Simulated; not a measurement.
# Sensitivity of the G0W0 gap of SiO2 (Ima2)

A base run on SiO2 (Ima2), then changed inputs.

Program: an electronic-structure code. Level of theory: G0W0 on LDA, plane waves, PAW; PAW set soft_1. Results are calculated unless marked as measured.

### 1. The starting structure

Symmetry: Ima2, No. 46, orthorhombic system. Conventional cell: a = 10.217 Å, b = 7.958 Å, c = 4.957 Å, α = 90.00°, β = 90.00°, γ = 90.00°. Si has 4 O at 1.61 to 1.62 Å nearest. O has 2 Si at 1.62 Å nearest. Nearest to O lie 2 Si at 1.62 Å. Nearest to O lie 2 Si at 1.61 Å. Farther neighbours and most contacts between anions are not listed.

The cell and positions come from the Crystallography Open Database and are kept as given unless a step says otherwise.

### 2. The base run: 4×4×4 mesh, 471 empty bands, screening to 102 eV, PAW set soft_1 files

Now the one-shot GW correction: screening in the RPA, then the self-energy of the levels asked for. This step takes PAW set soft_1 files.

Input file input.yaml:

```yaml
crystal:
  lattice:
    - [-5.1085, 3.97895, 2.47825]
    - [5.1085, -3.97895, 2.47825]
    - [5.1085, 3.97895, -2.47825]
  atoms:
    - { symbol: Si, position: [0.8566, 0.60183, 0.45843] }
    - { symbol: Si, position: [0.1434, 0.39817, 0.54157] }
    - { symbol: Si, position: [0.8566, 0.89817, 0.75477] }
    - { symbol: Si, position: [0.1434, 0.10183, 0.24523] }
    - { symbol: O, position: [0.87536, 0.7641, 0.26992] }
    - { symbol: O, position: [0.49418, 0.60544, 0.73008] }
    - { symbol: O, position: [0.87536, 0.10544, 0.61126] }
    - { symbol: O, position: [0.49418, 0.2641, 0.38874] }
    - { symbol: O, position: [0.9661, 0.79157, 0.67453] }
    - { symbol: O, position: [0.11704, 0.29157, 0.32547] }
    - { symbol: O, position: [0.09431, 0.59431, 0.5] }
    - { symbol: O, position: [0.09431, 0.09431, 0.0] }
kpoints:
  mp_grid: { grid: [4, 4, 4] }
hamiltonian:
  xc: lda
  pseudopotentials: { kind: paw, paw: { folder: soft_1 }, xc_functional: pbe }
scf:
  occupations: { method: fixed }
gw:
  n_empty_bands: 471
  ecut_chi: 102
  qp_bands: [v4, c4]
  qp_kpoints: band_edges
  screening: { model: contour_deformation }
```

The run is started by

```bash
$ dft run input.yaml --threads 3 --pin off --max-ram 92160MiB --backend cuda --events-out ev --progress --plain --runs-dir out --devices 1 --max-vram 13GiB
```

Numbers of over 12 decimals in the logs are rounded to 6 here.

Output:

```text
GPUs: using 1 of 1 available (devices: 1).
Engine: dft, x86_64-unknown-linux-gnu
Pseudopotentials: kind: paw
Pseudopotential: Si, paw, valence charge 4, recommended cutoff 420 eV (normal), soft_1/Si.paw
Pseudopotential: O, paw, valence charge 6, recommended cutoff 420 eV (normal), soft_1/O.paw
Functional definition: SPW92
  exchange = slater_x
  correlation = pw_c
device memory: the entry about to start is reckoned to put 3.7 GiB on a device that reports 37.4 GiB free (of which the cap on the GPU budget leaves the run 13.0 GiB)
GPU FFT provider: cuFFT
GPU libraries: cuBLAS 13.8.2, cuFFT 12.4.0, cuSOLVER 12.3.4
Crystal: 12 atoms, lattice volume = 201.496 Å³
Basis set: ecut = 420 eV, 3965 PW (Γ)
Bands: 44, of which v1, the nominal top of the filled ones, is band 32 counted from 1 (31 counted from 0)
Symmetry: 4 space group operations
Space group: Ima2 (ITA 46), of the structure as read, at distance tolerance 5.9e-5 Å
k-points: 18 of 64 (time reversal used)
Non-local potential: Si, projectors of the file, l = 0: 2, l = 1: 2, l = 2: 1
Non-local potential: O, projectors of the file, l = 0: 2, l = 1: 2, l = 2: 1
PAW form: soft (Blöchl's): semilocal exchange-correlation on the pseudo side does not see the compensation charge
PAW frozen core: Si, regenerated for the run's functional, and the local potential with it (the file was generated under x = pbe(κ = 0.804, μ = 0.219515), c = pbe(β = 0.066725))
PAW frozen core: O, regenerated for the run's functional, and the local potential with it (the file was generated under x = pbe(κ = 0.804, μ = 0.219515), c = pbe(β = 0.066725))
PAW one-centre angular grid: Si, 110 points (default); XC on 64 Gauss nodes
PAW one-centre angular grid: O, 110 points (default); XC on 64 Gauss nodes
Initial density: superposition of atomic densities (chi_scale 0.1, normalization cell, long waves kept (reshape's long-wave potential 0.04 eV rms))
Initial wavefunctions: pseudopotential atomic-orbital guess
GPU buffer pool allocated for 110592 grid points (all kernels)
GPU transforms: local potential and band sums: pruned to the plane-wave sphere, on 48×48×48
Functional: x = slater, c = lda
SCF iter   1: F=—  HF=-6896.831460 eV  |F-HF|=—  |Δ(HF+E_count)|=         —  Δρ=1.08e-1  dr2=2.11e1  ethr=3.10e-3  ⟨swp⟩=4.9  Hψ=3246  notcnv=0  defer=148
preconditioner: auto → Resta (q_TF=auto, 2.254 Å⁻¹)  ε∞=2.4  [insulator: Δε(μ)=7.283 eV  Ē_g=17.664 eV  n_scr=44 (ndim 8)  ℏωp=20.9 eV  f_vac=0.247  ε∞_Penn≈2.4]
SCF iter   2: F=—  HF=-6890.914782 eV  |F-HF|=—  |Δ(HF+E_count)|=    5.92e0  Δρ=3.93e-2  dr2=1.25e0  ethr=3.10e-3  ⟨swp⟩=3.9  Hψ=2175  notcnv=0  defer=152
SCF iter   3: F=—  HF=-6890.623517 eV  |F-HF|=—  |Δ(HF+E_count)|=   2.91e-1  Δρ=1.73e-2  dr2=3.70e-1  ethr=1.95e-3  ⟨swp⟩=3.0  Hψ=1188  notcnv=0  defer=172
[...]
NSCF: frozen V_eff on 1 k-points
SCF converged after 10 iterations
Free energy (F): -6890.542976 eV
Harris-Foulkes:  -6890.542976 eV  (|F-HF|=8.23e-9)
Internal energy: -6890.542976 eV  (E = F + TS)
E sigma→0 (E₀):  -6890.542976 eV
Fermi energy:    -0.399585 eV
--- Per-component energies (eV) ---
  E_band       = -459.170943
  E_kinetic    = 1543.949096
  E_local      = -5680.254351  (includes V_loc(G=0)·N_el)
  E_nonlocal   = 527.863614
  E_hartree    = 2222.404762
  E_xc         = -789.611689
  E_vxc        = -919.862545  (∫ρ·V_xc dr)
  E_paw        = -3163.713032  (= ΣΔE_a)
  E_vpaw       = -375.684095  (= ΣTr[D̂ρ^β])
  E_aug_tail   = 0.006818  (compensation charges beyond the density's cutoff)
  E_ewald      = -1552.300889
  E_core_change = 1.112695  (= ΣΔE_core)
  E_smearing   = -0.000000  (= −TS)
  E_closure    = -0.000000  (closes the sum)
  Σ components = -6890.542976   (vs F -6890.542976, Δ=0.00e0)
--- Band table (eV; the first three rows and the last of 18) ---
  k-point 0: bands = [... 28 lower, -1.2637, -1.1095, -0.8448, -0.6832, 5.2285, 8.6747, 8.6933, 8.7502, ... 8 higher]
  k-point 1: bands = [... 28 lower, -1.2822, -1.0408, -0.8134, -0.6249, 5.5983, 7.8210, 8.6565, 8.7221, ... 8 higher]
  k-point 2: bands = [... 28 lower, -1.1184, -1.1121, -0.7222, -0.5875, 6.2869, 6.9121, 8.5869, 8.6902, ... 8 higher]
  k-point 17: bands = [... 28 lower, -1.3955, -0.9810, -0.5105, -0.4875, 7.0862, 7.1689, 7.8616, 8.0395, ... 8 higher]
--- G₀W₀: contour deformation, 5 samples at zero and on the imaginary axis and 2 off it, 64 q-points, 471 empty bands' worth ---
  eigenvalues of the whole cell's RPA ε∞ on this k-mesh (on a slab, of 1 + 4πα/V) = 1.9764, 2.0360, 2.0744; static W/v taken at q = 0 is 0.491199
  bands read: the sum over 503 bands ends inside a degenerate multiplet in 2 slots, whose members it reads at an even weight; the widest, k=7: bands 503 to 504 (counted from 1) at 1/2 each
  gw.qp_kpoints: band_edges: 18 of 18 stored k-points solved, in 1 pass; an edge of the gap read off the rows below is read off those points alone
    ik  band        ε_KS         Σx   Σc(E_QP)       V_xc       Z   E_QP_lin       E_QP  E_QP is
     0    29     -1.2637   -26.0569     4.2260   -20.0979  0.8037    -3.0248    -2.9966  root
     0    30     -1.1095   -26.0577     4.1463   -20.2117  0.8063    -2.8352    -2.8091  root
     0    31     -0.8448   -26.5283     4.1591   -20.7179  0.8066    -2.5198    -2.4960  root
     0    32     -0.6832   -26.2659     4.1405   -20.4691  0.8065    -2.3636    -2.3394  root
     0    33      5.2285    -6.2643    -2.9599   -10.7038  0.8792     6.7194     6.7081  root
     0    34      8.6747    -5.4006    -3.3543   -10.5791  0.8647    10.5209    10.4988  root
     0    35      8.6933    -5.8934    -3.2225   -10.8336  0.8763    10.4291    10.4109  root
     0    36      8.7502    -8.7380    -3.7897   -14.7399  0.8518    10.9979    10.9623  root
[...]
17    33      7.0862    -7.9279    -3.3271   -13.1166  0.8634     8.9693     8.9478  root
    17    34      7.1689    -7.0701    -3.1143   -11.9223  0.8670     8.9250     8.9068  root
    17    35      7.8616    -4.7100    -2.6141    -8.6928  0.8831     9.2410     9.2303  root
    17    36      8.0395    -7.7468    -3.3090   -12.9888  0.8603     9.9970     9.9725  root
```

Wall time 66 s (1 × NVIDIA H100 80GB HBM3 (shared by 6 runs) with 3 threads of AMD EPYC 7R13 (Zen 3), shared host); peak memory 2.4 GiB.

This step gave:

```
bands summed                                 : 503
RPA ε∞ on this mesh (eigenvalues)            : 1.976, 2.036, 2.074
plane waves in the screening matrix          : 483
q-points in the mesh                         : 64
G0W0 gap on the mesh                         : 8.716 eV
k of the valence top                         : 0, -0.5, -0.5
k of the conduction bottom                   : 0, 0, 0
starting gap on the mesh                     : 5.628 eV
Z at the valence top                         : 0.8071
Z at the conduction bottom                   : 0.8792
least direct G0W0 gap on the computed points : 9.048 eV
```

The gap on the mesh goes from 5.63 eV to 8.72 eV, a correction of +3.09 eV. Between the two edge states, bare exchange in place of the xc potential would open the gap by 10.20 eV, and correlation takes back 7.11 eV.

### 3. Variant: larger pair-density box

input.yaml, as its differences from that of step 2:

```diff
@@ -26,4 +26,4 @@
 gw:
-  n_empty_bands: 471
-  ecut_chi: 102
+  n_empty_bands: 457
+  ecut_chi: 100
   qp_bands: [v4, c4]
@@ -31 +31,2 @@
   screening: { model: contour_deformation }
+  ecutfock_ratio: 2
```

Output:

```text
GPUs: using 1 of 1 available (devices: 1).
[...]
GPU FFT provider: cuFFT
GPU libraries: cuBLAS 13.8.2, cuFFT 12.4.0, cuSOLVER 12.3.4
Crystal: 12 atoms, lattice volume = 201.496 Å³
Basis set: ecut = 420 eV, 3965 PW (Γ)
Bands: 44, of which v1, the nominal top of the filled ones, is band 32 counted from 1 (31 counted from 0)
Symmetry: 4 space group operations
[...]
k-points: 18 of 64 (time reversal used)
[...]
GPU buffer pool allocated for 110592 grid points (all kernels)
[...]
SCF iter   1: F=—  HF=-6896.831460 eV  |F-HF|=—  |Δ(HF+E_count)|=         —  Δρ=1.08e-1  dr2=2.11e1  ethr=3.10e-3  ⟨swp⟩=4.9  Hψ=3246  notcnv=0  defer=148
[...]
SCF iter  10: F=-6890.542976 eV  HF=-6890.542976 eV  |F-HF|=8.23e-9  |Δ(HF+E_count)|=   1.98e-8  Δρ=3.17e-6  dr2=1.64e-8  ethr=1.56e-10  ⟨swp⟩=4.1  Hψ=2402  notcnv=0
SCF 1 converged in 10 iterations: F = -6890.542976 eV  dr2 = 1.64e-8
[...]
NSCF: frozen V_eff on 18 k-points
[...]
G₀W₀ screening: q 1/18
[... further progress lines ...]
[...]
SCF converged after 10 iterations
Free energy (F): -6890.542976 eV
[...]
Internal energy: -6890.542976 eV  (E = F + TS)
E sigma→0 (E₀):  -6890.542976 eV
Fermi energy:    -0.399585 eV
[...]
--- Band table (eV; the first three rows and the last of 18) ---
  k-point 0: bands = [... 28 lower, -1.2637, -1.1095, -0.8448, -0.6832, 5.2285, 8.6747, 8.6933, 8.7502, ... 8 higher]
  k-point 1: bands = [... 28 lower, -1.2822, -1.0408, -0.8134, -0.6249, 5.5983, 7.8210, 8.6565, 8.7221, ... 8 higher]
  k-point 2: bands = [... 28 lower, -1.1184, -1.1121, -0.7222, -0.5875, 6.2869, 6.9121, 8.5869, 8.6902, ... 8 higher]
  k-point 17: bands = [... 28 lower, -1.3955, -0.9810, -0.5105, -0.4875, 7.0862, 7.1689, 7.8616, 8.0395, ... 8 higher]
[...]
0    29     -1.2637   -26.0569     4.2349   -20.0979  0.8039    -3.0156    -2.9877  root
     0    30     -1.1095   -26.0577     4.1560   -20.2117  0.8064    -2.8252    -2.7994  root
     0    31     -0.8448   -26.5283     4.1691   -20.7179  0.8067    -2.5096    -2.4861  root
     0    32     -0.6832   -26.2659     4.1503   -20.4691  0.8067    -2.3535    -2.3296  root
     0    33      5.2285    -6.2643    -2.9591   -10.7038  0.8793     6.7203     6.7089  root
     0    34      8.6747    -5.4006    -3.3498   -10.5791  0.8647    10.5256    10.5034  root
     0    35      8.6933    -5.8934    -3.2183   -10.8336  0.8763    10.4335    10.4151  root
     0    36      8.7502    -8.7380    -3.7836   -14.7399  0.8519    11.0042    10.9684  root
[...]
17    33      7.0862    -7.9279    -3.3239   -13.1166  0.8635     8.9725     8.9509  root
    17    34      7.1689    -7.0701    -3.1107   -11.9223  0.8671     8.9286     8.9103  root
    17    35      7.8616    -4.7100    -2.6112    -8.6928  0.8831     9.2440     9.2333  root
    17    36      8.0395    -7.7468    -3.3047   -12.9888  0.8604    10.0014     9.9768  root
```

The job ended after 90 s (1 × NVIDIA H100 80GB HBM3 (shared by 6 runs) with 3 threads; peak memory 2.3 GiB; 2.7 min of CPU time).

The G0W0 gap on the mesh is 8.707 eV.

Against the base:

```csv
setting,base,variant
empty bands,471,457
screening cutoff (eV),102,100
ecutfock ratio,-,2
```

```csv
quantity,variant,base
starting gap on the mesh,5.628,5.628
G0W0 gap on the mesh,8.707,8.716
least direct G0W0 gap on the computed points,9.038,9.048
Z at the valence top,0.807,0.807
Z at the conduction bottom,0.879,0.879
```

### 4. Summary of results

```json
{
 "base": "8.72 eV, 66 s",
 "larger pair-density box": "8.71 eV, 90 s"
}
```

What this shows: Larger pair-density box: the gap moves by −0.01 eV. The variant differs from the base in empty bands, screening cutoff and ecutfock ratio together, so the change can't be laid to one of them. All runs here use a coarse mesh and modest cutoffs; they test settings and are not final values.

[Paths, hosts, dates, memory and timing lines, banners, echoed tables and standing remarks are left out of the program output.]

[Logs are printed without paths, hosts, clocks, repeated set-up lines and the standing remarks that a program may print on its own settings, such as how far it seeks lower states.]

[Runs of the session that timed out or met a known fault of the program may be left out.]

[Cells called generated may have been cut or substituted from an entry of the Crystallography Open Database or the Materials Project.]

[Hosts, paths, dates, database ids (printed as entryN), source tags and the programs' standing remarks are cut or masked in the printed files.]
